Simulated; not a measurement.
Two G0W0 runs on PtSe2 (layers cut from the bulk crystal).

The cell holds 6 atoms: 4 Se and 2 Pt. Its edges and angles: a = 3.737 Å, b = 3.737 Å, c = 38.200 Å, α = 90.0°, β = 90.0°, γ = 120.0°. It derives from PtSe2. Regions: layer 1, 3 atoms (2 Se and 1 Pt); layer 2, 3 atoms (2 Se and 1 Pt). Vacuum lies along c.

```xyz
6
Lattice="3.7370 0.0000 0.0000 -1.8685 3.2364 0.0000 0.0000 0.0000 38.2000" Properties=species:S:1:pos:R:3
Se    1.8685    1.0788   15.3453
Pt    0.0000    0.0000   16.6667
Se    0.0000    2.1576   17.9524
Se    1.8685    1.0788   20.2476
Pt    0.0000    0.0000   21.5333
Se    0.0000    2.1576   22.8547
```

The structure was relaxed with PBE-D3(BJ). The runs that relaxed it are not among those shown. Spin-orbit coupling is left out unless a run names it. PAW set soft_2, made with PBE.

The first (start PBE, 6×6×1 mesh, 614 empty bands, screening to 70 eV; 1 × NVIDIA H100 80GB HBM3 (shared by 6 runs) with 3 threads of AMD EPYC 7R13 (Zen 3), shared host) gave, on its mesh: starting gap 0.66 eV, G0W0 gap 1.22 eV, mean of 1 + 4πα/V (set by the cell height) 4.60, 54 s.

The second changes empty bands from 614 to 245 and screening cutoff (eV) from 70.0 to 38. What does it give?

It gave: starting gap 0.66 eV, G0W0 gap 1.17 eV, mean of 1 + 4πα/V (set by the cell height) 4.74, 29 s. The G0W0 gap moves by −0.04 eV, +0.00 eV from the start and −0.04 eV from the correction. Σc changes by +0.30 eV at the valence top and +0.26 eV at the conduction bottom, and Σx − Vxc between them by +0.00 eV.

Limits: not at the basis limit; coarse mesh for a sheet; no spin polarisation; d states lean on the start; no spin-orbit coupling.

[Paths, hosts, dates, memory and timing lines, banners, echoed tables and standing remarks are left out of the program output.]

[Logs are printed without paths, hosts, clocks, repeated set-up lines and the standing remarks that a program may print on its own settings, such as how far it seeks lower states.]

[Runs of the session that timed out or met a known fault of the program may be left out.]

[Cells called generated may have been cut or substituted from an entry of the Crystallography Open Database or the Materials Project.]

[Hosts, paths, dates, database ids (printed as entryN), source tags and the programs' standing remarks are cut or masked in the printed files.]
